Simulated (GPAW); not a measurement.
# K2Se (Fm-3m): G0W0 on several meshes in GPAW

Wanted: mesh dependence and cost of G0W0 for K2Se (Fm-3m).

Program: GPAW 26.7.0. Level of theory: LDA and many-body steps on it, plane waves. Results are calculated unless marked as measured.

Report form: the programs' logs are mostly left out.

## (1) The structure

It takes space group Fm-3m (No. 225, cubic). The conventional cell has a = 7.676 Å, b = 7.676 Å, c = 7.676 Å, α = 90.00°, β = 90.00°, γ = 90.00°. Nearest to K lie 4 Se at 3.32 Å. Se has 8 K at 3.32 Å nearest. Farther neighbours and most contacts between anions are not listed.

As a file:

```xyz
3
Lattice="0.0000 3.8380 3.8380 3.8380 0.0000 3.8380 3.8380 3.8380 0.0000" Properties=species:S:1:pos:R:3 pbc="T T T"
K     1.9190    1.9190    1.9190
K     5.7570    5.7570    5.7570
Se    0.0000    0.0000    0.0000
```

The cell and positions come from the Crystallography Open Database and are kept as given unless a step says otherwise.

## (2) Empty states on the mesh, 2×2×2 mesh, 390 bands

This step: GPAW 26.7.0; DFT, LDA, plane waves, PAW.

The sums over transitions need many empty states on a uniform mesh; this step solves for them.

Input file run.py:

```python
import json
import numpy as np
from gpaw.mpi import world
from gpaw import GPAW

calc = GPAW('gs.gpw').fixed_density(kpts={'size': (2, 2, 2), 'gamma': True},
    parallel={'domain': 1, 'band': 1},
    txt='nscf.txt')
calc.diagonalize_full_hamiltonian(nbands=390)
calc.write('full.gpw', mode='all')
res = {}
kpts = calc.get_ibz_k_points()
res['kpts'] = kpts
res['eigenvalues'] = [calc.get_eigenvalues(kpt=k) for k in range(len(kpts))]
res['n_electrons'] = calc.get_number_of_electrons()

if world.rank == 0:
    with open('result.json', 'w') as f:
        json.dump(res, f, default=lambda x: x.tolist())
```

The run is started by

```console
> mpirun -n 3 gpaw python run.py
```

Elapsed: 17 s, on 3 MPI ranks of Arm Neoverse V2, shared host; peak memory 1.6 GiB; 49 s of CPU time.

This step gave:

| Quantity | Value |
| --- | --- |
| gap | 1.903 eV |
| k of the valence top | 0.5, 0.5, 0 |
| k of the conduction bottom | 0, 0, 0 |
| least direct gap | 2.040 eV |
| k points computed | 3 |
| lowest point of the top converged band, above the valence top | 123.1408 eV |

On this mesh the gap is 1.903 eV.

## (3) 2×2×2

Now the one-shot GW correction: screening in the RPA, then the self-energy of the levels asked for.

This step: G0W0 on LDA, plane waves, PAW.

Input file run.py:

```python
import json
import numpy as np
from gpaw.mpi import world
from gpaw.response.g0w0 import G0W0

gw = G0W0('full.gpw',
    filename='gw',
    kpts=[0, 1],
    bands=(10, 14),
    ecut=39,
    nbands=62,
    integrate_gamma='WS',
    ppa=True)
gw.calculate()
res = {mode: {k: v for k, v in r.items() if k != 'sigma_eskwn'}
       for mode, r in gw.all_results.items()}

if world.rank == 0:
    with open('result.json', 'w') as f:
        json.dump(res, f, default=lambda x: x.tolist())
```

The run is started by

```console
> mpirun -n 4 gpaw python run.py
```

The job ended after 4.8 s (4 MPI ranks; peak memory 1.1 GiB).

Numbers from this step:

- G0W0 gap on the points computed: 3.294 eV
- least direct G0W0 gap on the computed points: 3.419 eV
- Z at the valence top: 0.8013
- Z at the conduction bottom: 0.8376
- starting gap on the mesh: 1.903 eV
- k of the valence top: 0.5, 0.5, 0
- k of the conduction bottom: 0, 0, 0

The gap on the mesh goes from 1.90 eV to 3.29 eV, a correction of +1.39 eV.

## (4) Empty states on the mesh, 4×4×4 mesh, 72 bands

This step: DFT, LDA, plane waves, PAW.

Input file run.py:

```python
import json
import numpy as np
from gpaw.mpi import world
from gpaw import GPAW

calc = GPAW('gs.gpw').fixed_density(kpts={'size': (4, 4, 4), 'gamma': True},
    nbands=84,
    convergence={'bands': 72},
    txt='nscf.txt')
calc.write('full.gpw', mode='all')
res = {}
kpts = calc.get_ibz_k_points()
res['kpts'] = kpts
res['eigenvalues'] = [calc.get_eigenvalues(kpt=k) for k in range(len(kpts))]
res['n_electrons'] = calc.get_number_of_electrons()

if world.rank == 0:
    with open('result.json', 'w') as f:
        json.dump(res, f, default=lambda x: x.tolist())
```

The run is started by

```console
> mpirun -n 4 gpaw python run.py
```

Elapsed: 11 s, on 4 MPI ranks; peak memory 0.75 GiB.

Numbers from this step:

```
gap                                                           : 1.903 eV
k of the valence top                                          : 0.5, 0.5, 0
k of the conduction bottom                                    : 0, 0, 0
least direct gap                                              : 2.040 eV
k points computed                                             : 8
lowest point of the top converged band, above the valence top : 32.78 eV
```

On this mesh the gap is 1.903 eV.

## (5) 4×4×4

This step: G0W0 on LDA, plane waves, PAW.

Input file run.py:

```python
import json
import numpy as np
from gpaw.mpi import world
from gpaw.response.g0w0 import G0W0

gw = G0W0('full.gpw',
    filename='gw',
    kpts=[0, 5],
    bands=(10, 14),
    ecut=39,
    nbands=62,
    integrate_gamma='WS',
    ppa=True)
gw.calculate()
res = {mode: {k: v for k, v in r.items() if k != 'sigma_eskwn'}
       for mode, r in gw.all_results.items()}

if world.rank == 0:
    with open('result.json', 'w') as f:
        json.dump(res, f, default=lambda x: x.tolist())
```

The run is started by

```console
> mpirun -n 4 gpaw python run.py
```

Elapsed: 18 s, on 4 MPI ranks; peak memory 1.3 GiB.

Numbers from this step:

```yaml
g0w0_gap_on_the_points_computed: 3.223 eV
least_direct_g0w0_gap_on_the_computed_points: 3.335 eV
z_at_the_valence_top: 0.8016
z_at_the_conduction_bottom: 0.8461
starting_gap_on_the_mesh: 1.903 eV
k_of_the_valence_top: 0.5, 0.5, 0
k_of_the_conduction_bottom: 0, 0, 0
```

Against G0W0 in GPAW (2×2×2 mesh, 62 bands, screening to 39 eV, Godby-Needs plasmon pole), the gap moves by −0.071 eV.

## (6) Side by side

Times are wall times on 4 MPI ranks of Arm Neoverse V2, shared host, good to a factor of about two.

```
  run   mesh  bands  screening cutoff (eV)  DFT gap (eV)  gap on the mesh (eV)  direct (eV)   time
2×2×2  2×2×2     62                     39         1.903                 3.294        3.419  4.8 s
4×4×4  4×4×4     62                     39         1.903                 3.223        3.335   18 s
```

## (7) Results

| Quantity | Value |
| --- | --- |
| 2×2×2 | 3.294 eV |
| 4×4×4 | 3.223 eV |
| known limits | not at the basis limit; no spin-orbit coupling; coarse k mesh |

**Reading.** 4×4×4: −0.071 eV against 2×2×2. Bands and cutoff are finite, so the gap is not at the basis limit. The miss can reach some tenths of an eV and take either sign; the mesh is an error of its own. These stock PAW sets were not made for GW; the filled d or f shell of Se lies in the frozen core, which bears on start and correction. In the G0W0 runs levels were corrected at 2 k points alone, so a gap called «on the mesh» is the least over those, and an edge elsewhere would be missed. The 2×2×2 mesh is coarse for this cell, which bears on the long-range parts of exchange and screening. Mesh or cutoff lie under what a gap needs, so these runs test behaviour and cost; their gaps are not to be quoted. The many-body steps are scalar-relativistic: spin-orbit coupling is not in them.

[Paths, hosts, dates, memory and timing lines, banners, echoed tables and standing remarks are left out of the program output.]

[Logs are printed without paths, hosts, clocks, repeated set-up lines and the standing remarks that a program may print on its own settings, such as how far it seeks lower states.]

[Runs of the session that timed out or met a known fault of the program may be left out.]

[Hosts, paths, dates, database ids (printed as entryN), source tags and the programs' standing remarks are cut or masked in the printed files.]
